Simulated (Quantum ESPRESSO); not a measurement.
## SrCo2P2: parallel and opposed starts

Does SrCo2P2 prefer parallel or opposed moments, or none?

Main program and level: Quantum ESPRESSO 7.5; PBE; plane waves with GBRV 1.5 PBE potentials, no spin-orbit coupling.

## (1) The structure

The structure is tetragonal, space group I4/mmm (No. 139). Conventional cell: a = 3.794 Å, b = 3.794 Å, c = 11.610 Å, α = 90.00°, β = 90.00°, γ = 90.00°. Sr has 8 P at 3.18 Å and 8 Co at 3.47 Å nearest. Nearest to Co lie 4 P at 2.24 Å and 4 Co at 2.68 Å and 4 Sr at 3.47 Å. Nearest to P lie 4 Co at 2.24 Å and 4 Sr at 3.18 Å. Farther neighbours are not listed.

Structure file:

```cif
data_structure
_symmetry_space_group_name_H-M 'P 1'
_symmetry_Int_Tables_number 1
_cell_length_a 6.3949
_cell_length_b 6.3949
_cell_length_c 6.3949
_cell_angle_alpha 145.488
_cell_angle_beta 145.488
_cell_angle_gamma 49.608
_cell_volume 83.56
loop_
_atom_site_label
_atom_site_type_symbol
_atom_site_fract_x
_atom_site_fract_y
_atom_site_fract_z
_atom_site_occupancy
Sr1 Sr 0.00000 0.00000 0.00000 1
Co2 Co 0.75000 0.25000 0.50000 1
Co3 Co 0.25000 0.75000 0.50000 1
P4 P 0.35250 0.35250 0.00000 1
P5 P 0.64750 0.64750 0.00000 1
```

The cell comes from the Crystallography Open Database.

## (2) Run 1 (ferro ++)

The signs are those of the starting moments on the seeded atoms, the atoms that are given a moment.

pw.in reads:

```
&CONTROL
  calculation = 'scf'
  prefix = 'pwscf'
  outdir = './tmp'
  pseudo_dir = './pseudo'
  disk_io = 'nowf'
/
&SYSTEM
  ibrav = 0
  celldm(1) = 8
  nat = 5
  ntyp = 3
  ecutwfc = 40
  ecutrho = 280
  nbnd = 39
  occupations = 'smearing'
  smearing = 'fd'
  degauss = 0.00367493
  nspin = 2
  starting_magnetization(1) = 0
  starting_magnetization(2) = 0.1176
  starting_magnetization(3) = 0
/
&ELECTRONS
  conv_thr = 1d-08
  electron_maxstep = 150
  mixing_beta = 0.3
/
ATOMIC_SPECIES
Sr     87.6200 sr_pbe_v1.uspp.F.UPF
Co     58.9332 co_pbe_v1.2.uspp.F.UPF
P      30.9738 p_pbe_v1.5.uspp.F.UPF
CELL_PARAMETERS alat
  -0.4481013073019    0.4481013073019    1.3712325191816
   0.4481013073019   -0.4481013073019    1.3712325191816
   0.4481013073019    0.4481013073019   -1.3712325191816
ATOMIC_POSITIONS crystal
Sr      0.0000000000    0.0000000000    0.0000000000
Co      0.7500000000    0.2500000000    0.5000000000
Co      0.2500000000    0.7500000000    0.5000000000
P       0.3525000000    0.3525000000    0.0000000000
P       0.6475000000    0.6475000000    0.0000000000
K_POINTS automatic
12 12 12 0 0 0
```

Command:

```
> OMP_NUM_THREADS=1 mpirun -n 4 pw.x -nk 4 -in pw.in > pw.out
```

Log:

```text
Program PWSCF v.7.5 starts

     Message from routine setup:
     using ibrav=0 with symmetry is DISCOURAGED, use correct ibrav instead

     K-points division:     npool     =       4
     Subspace diagonalization in iterative solution of the eigenvalue problem:

     G-vector sticks info
     --------------------
     sticks:   dense  smooth     PW     G-vecs:    dense   smooth      PW
     Sum        2469    1421    515                44547    19313    4195

     Using Slab Decomposition

     bravais-lattice index     =            0
     lattice parameter (alat)  =       8.0000  a.u.
     unit-cell volume          =     563.8888 (a.u.)^3
     number of atoms/cell      =            5
     number of atomic types    =            3
     number of electrons       =        54.00
     number of Kohn-Sham states=           39
     kinetic-energy cutoff     =      40.0000  Ry
     charge density cutoff     =     280.0000  Ry
     scf convergence threshold =      1.0E-08
     mixing beta               =       0.3000
     number of iterations used =            8  plain     mixing
     Exchange-correlation=  SLA  PW   PBX  PBC
                           (   1   4   3   4   0   0   0)

     celldm(1)=   8.000000  celldm(2)=   0.000000  celldm(3)=   0.000000
     celldm(4)=   0.000000  celldm(5)=   0.000000  celldm(6)=   0.000000

     crystal axes: (cart. coord. in units of alat)
               a(1) = (  -0.448101   0.448101   1.371233 )
               a(2) = (   0.448101  -0.448101   1.371233 )
               a(3) = (   0.448101   0.448101  -1.371233 )

     reciprocal axes: (cart. coord. in units 2 pi/alat)
               b(1) = ( -0.000000  1.115819  0.364635 )
               b(2) = (  1.115819 -0.000000  0.364635 )
               b(3) = (  1.115819  1.115819  0.000000 )

     PseudoPot. # 1 for Sr read from file:
     sr_pbe_v1.uspp.F.UPF
     Pseudo is Ultrasoft + core correction, Zval = 10.0
     Generated by new atomic code, or converted to UPF format
     Using radial grid of  883 points,  6 beta functions with:
                l(1) =   0
                l(2) =   0
                l(3) =   1
                l(4) =   1
                l(5) =   2
                l(6) =   2
     Q(r) pseudized with  6 coefficients,  rinner =    1.400   1.400   1.400
                                                       1.400   1.400

     PseudoPot. # 2 for Co read from file:
     co_pbe_v1.2.uspp.F.UPF
     Pseudo is Ultrasoft + core correction, Zval = 17.0
     Generated by new atomic code, or converted to UPF format
     Using radial grid of  863 points,  6 beta functions with:
                l(1) =   0
                l(2) =   0
                l(3) =   1
                l(4) =   1
                l(5) =   2
                l(6) =   2
     Q(r) pseudized with  8 coefficients,  rinner =    1.200   1.200   1.200
                                                       1.200   1.200

     PseudoPot. # 3 for P  read from file:
     p_pbe_v1.5.uspp.F.UPF
     Pseudo is Ultrasoft + core correction, Zval =  5.0
     Generated by new atomic code, or converted to UPF format
     Using radial grid of  903 points,  6 beta functions with:
                l(1) =   0
                l(2) =   0
                l(3) =   1
                l(4) =   1
                l(5) =   2
                l(6) =   2
     Q(r) pseudized with  8 coefficients,  rinner =    1.300   1.300   1.300
                                                       1.300   1.300

     atomic species   valence    mass     pseudopotential
     Sr               10.00    87.62000     Sr( 1.00)
     Co               17.00    58.93320     Co( 1.00)
     P                 5.00    30.97380     P ( 1.00)

     Starting magnetic structure
     atomic species   magnetization
     Sr              0.000
     Co              0.118
     P               0.000

     16 Sym. Ops., with inversion, found

   Cartesian axes

     site n.     atom                  positions (alat units)
         1        Sr     tau(   1) = (   0.0000000   0.0000000   0.0000000  )
         2        Co     tau(   2) = (   0.0000000   0.4481013   0.6856163  )
         3        Co     tau(   3) = (   0.4481013   0.0000000   0.6856163  )
         4        P      tau(   4) = (  -0.0000000   0.0000000   0.9667189  )
         5        P      tau(   5) = (  -0.0000000  -0.0000000   1.7757461  )

     number of k points=   163  Fermi-Dirac smearing, width (Ry)=  0.0037

     Number of k-points >= 100: set verbosity='high' to print them.

     Dense  grid:    44547 G-vectors     FFT dimensions: (  72,  72,  72)

     Smooth grid:    19313 G-vectors     FFT dimensions: (  50,  50,  50)

     Check: negative core charge=   -0.000019
     Generating pointlists ...
     new r_m :   0.3101 (alat units)  2.4810 (a.u.) for type    1
     new r_m :   0.2182 (alat units)  1.7456 (a.u.) for type    2
     new r_m :   0.2182 (alat units)  1.7456 (a.u.) for type    3

     Initial potential from superposition of free atoms

     starting charge      51.9660, renormalised to      54.0000

     negative rho (up, down):  3.305E-02 3.305E-02
     Starting wfcs are   47 randomized atomic wfcs

     Self-consistent Calculation

     iteration #  1     ecut=    40.00 Ry     beta= 0.30
     Davidson diagonalization with overlap
     ethr =  1.00E-02,  avg # of iterations =  4.2

     negative rho (up, down):  3.241E-02 3.241E-02

     total energy              =    -690.70756033 Ry
     estimated scf accuracy    <      21.21896052 Ry

     total magnetization       =     1.95 Bohr mag/cell
     absolute magnetization    =     2.54 Bohr mag/cell

     iteration #  2     ecut=    40.00 Ry     beta= 0.30
     Davidson diagonalization with overlap
     ethr =  1.00E-02,  avg # of iterations =  3.0

     negative rho (up, down):  3.217E-02 3.216E-02

     total energy              =    -697.01481002 Ry
     estimated scf accuracy    <      30.27032522 Ry

     total magnetization       =     0.17 Bohr mag/cell
     absolute magnetization    =     0.22 Bohr mag/cell

     iteration #  3     ecut=    40.00 Ry     beta= 0.30
     Davidson diagonalization with overlap
     ethr =  1.00E-02,  avg # of iterations =  2.0

     negative rho (up, down):  3.210E-02 3.210E-02

     total energy              =    -697.72013742 Ry
     estimated scf accuracy    <       2.87311651 Ry

     total magnetization       =     0.95 Bohr mag/cell
     absolute magnetization    =     1.13 Bohr mag/cell

     [... further iterations left out ...]

     iteration # 15     ecut=    40.00 Ry     beta= 0.30
     Davidson diagonalization with overlap
     ethr =  3.40E-09,  avg # of iterations =  2.3

     negative rho (up, down):  3.286E-02 3.287E-02

     total energy              =    -698.45945649 Ry
     estimated scf accuracy    <       0.00000068 Ry

     total magnetization       =     0.75 Bohr mag/cell
     absolute magnetization    =     0.84 Bohr mag/cell

     iteration # 16     ecut=    40.00 Ry     beta= 0.30
     Davidson diagonalization with overlap
     ethr =  1.26E-09,  avg # of iterations =  2.6

     negative rho (up, down):  3.286E-02 3.287E-02

     total energy              =    -698.45945680 Ry
     estimated scf accuracy    <       0.00000007 Ry

     total magnetization       =     0.74 Bohr mag/cell
     absolute magnetization    =     0.84 Bohr mag/cell

     iteration # 17     ecut=    40.00 Ry     beta= 0.30
     Davidson diagonalization with overlap
     ethr =  1.21E-10,  avg # of iterations =  3.7

     negative rho (up, down):  3.286E-02 3.287E-02

     total energy              =    -698.45945685 Ry
     estimated scf accuracy    <       0.00000005 Ry

     total magnetization       =     0.74 Bohr mag/cell
     absolute magnetization    =     0.84 Bohr mag/cell

     iteration # 18     ecut=    40.00 Ry     beta= 0.30
     Davidson diagonalization with overlap
     ethr =  8.65E-11,  avg # of iterations =  2.0

     negative rho (up, down):  3.286E-02 3.287E-02

     Magnetic moment per site  (integrated on atomic sphere of radius R)
     atom   1 (R=0.310)  charge=  8.1972  magn=  0.0096
     atom   2 (R=0.218)  charge= 15.1054  magn=  0.3607
     atom   3 (R=0.218)  charge= 15.1054  magn=  0.3607
     atom   4 (R=0.218)  charge=  2.5680  magn= -0.0001
     atom   5 (R=0.218)  charge=  2.5680  magn= -0.0001

     End of self-consistent calculation

     Number of k-points >= 100: set verbosity='high' to print the bands.

     the Fermi energy is    12.0973 ev

!    total energy              =    -698.45945686 Ry
     estimated scf accuracy    <          7.0E-09 Ry
     smearing contrib. (-TS)   =      -0.00221322 Ry
     internal energy E=F+TS    =    -698.45724364 Ry

     The total energy is F=E-TS. E is the sum of the following terms:
     one-electron contribution =    -571.22782983 Ry
     hartree contribution      =     310.30154799 Ry
     xc contribution           =     -95.70857029 Ry
     ewald contribution        =    -341.82239152 Ry

     total magnetization       =     0.74 Bohr mag/cell
     absolute magnetization    =     0.84 Bohr mag/cell

     convergence has been achieved in  18 iterations

=------------------------------------------------------------------------------=
   JOB DONE.
=------------------------------------------------------------------------------=
```

The job ended after 8.6 min (4 MPI ranks of Arm Neoverse V2, shared host; peak memory 1.1 GiB).

Spin moment in the atom's sphere by atom:

```
atom  spin moment in the atom's sphere (μB)
 Sr1                                  0.010
 Co2                                  0.361
 Co3                                  0.361
  P4                                  0.000
  P5                                  0.000
```

Numbers from this step:

| Item | Value |
| --- | --- |
| smearing term TS | 0.03011 eV |
| magnetization | 0.743 μB |
| absolute magnetization | 0.836 μB |
| final state | ferromagnetic |

Spin density in the ac plane of the conventional cell at fractional y = 0.000, with atoms of Sr and Co and P within 0.2 Å of it.

Ten even steps from '0' (-0.06 × 1e-1 e/Å³) to '9' (8.31 × 1e-1 e/Å³), each cell a mean:
```
00000000000000
00000000000000
00000000000000
00000000000000
00000001000000
00000169300000
00000035200000
00000000000000
00000000000000
00000000000000
00000000000000
00000000000000
00000000000000
00000000000000
00000000000000
00000000000000
00000001000000
00000169300000
00000035100000
00000000000000
00000000000000
00000000000000
00000000000000
00000000000000
```
Columns run along a (3.8 Å), rows up along c (11.6 Å), edges of the conventional cell, whose origin can differ from the input's. Atoms in or near the plane, at fractional coordinates: Sr at (0.00, 0.00), Co at (0.50, 0.75), Co at (0.50, 0.25), P at (0.00, 0.35), P at (0.00, 0.65).

Valence density in the ac plane of the conventional cell at fractional y = 0.000, with atoms of Sr and Co and P within 0.2 Å of it. It is the smooth field of the valence electrons, not physical close to the nuclei.

Values in e/Å³, 24 rows by 14 columns, each cell a mean:
```
 1  2  2  1  0  0  0  0  0  0  0  1  2  2
 1  1  1  0  0  0  0  0  0  0  0  0  1  1
 0  0  0  0  0  0  0  0  0  0  0  0  0  0
 0  0  0  0  0  0  0  0  0  0  0  0  0  0
 0  0  0  0  0  1  3  4  2  1  0  0  0  0
 0  0  0  0  1  8 25 34 17  4  1  0  0  0
 1  1  1  1  1  5 16 22 11  3  1  1  1  1
 1  1  1  1  1  1  1  1  1  1  1  1  1  0
 1  0  1  1  0  0  0  0  0  0  0  1  1  1
 1  1  1  0  0  0  0  0  0  0  0  0  1  1
 0  0  0  0  0  0  0  0  0  0  0  0  0  0
 0  0  0  0  0  0  0  0  0  0  0  0  0  0
 0  0  0  0  0  0  0  0  0  0  0  0  0  0
 1  0  0  0  0  0  0  0  0  0  0  0  0  1
 1  1  1  0  0  0  0  0  0  0  0  1  1  1
 1  0  1  1  0  0  0  0  0  0  1  1  1  1
 0  1  1  1  1  1  3  4  2  1  1  1  1  1
 0  0  0  0  1  8 25 34 17  4  1  0  0  0
 0  0  0  0  1  5 16 22 11  3  1  0  0  0
 0  0  0  0  0  1  1  1  1  0  0  0  0  0
 0  0  0  0  0  0  0  0  0  0  0  0  0  0
 0  0  0  0  0  0  0  0  0  0  0  0  0  0
 2  2  1  0  0  0  0  0  0  0  0  1  1  2
-1  2  2  1  0  0  0  0  0  0  0  2  3  1
```
Columns run along a (3.8 Å), rows up along c (11.6 Å), edges of the conventional cell, whose origin can differ from the input's. Atoms in or near the plane, at fractional coordinates: Sr at (0.00, 0.00), Co at (0.50, 0.75), Co at (0.50, 0.25), P at (0.00, 0.35), P at (0.00, 0.65).

(Part 1 of 2 ends here.)

[Logs and program files are shortened in this print: banners, set-up blocks, solver, clock and traceback lines can be left out without a mark of their own.]

[Logs are printed without paths, hosts, clocks, repeated set-up lines and the standing remarks that a program may print on its own settings, such as how far it seeks lower states.]

[Hosts, paths, dates, database ids (printed as entryN), source tags and the programs' standing remarks are cut or masked in the printed files.]

[Where a cell is said to come from a database of computed structures, the database is the Materials Project.]
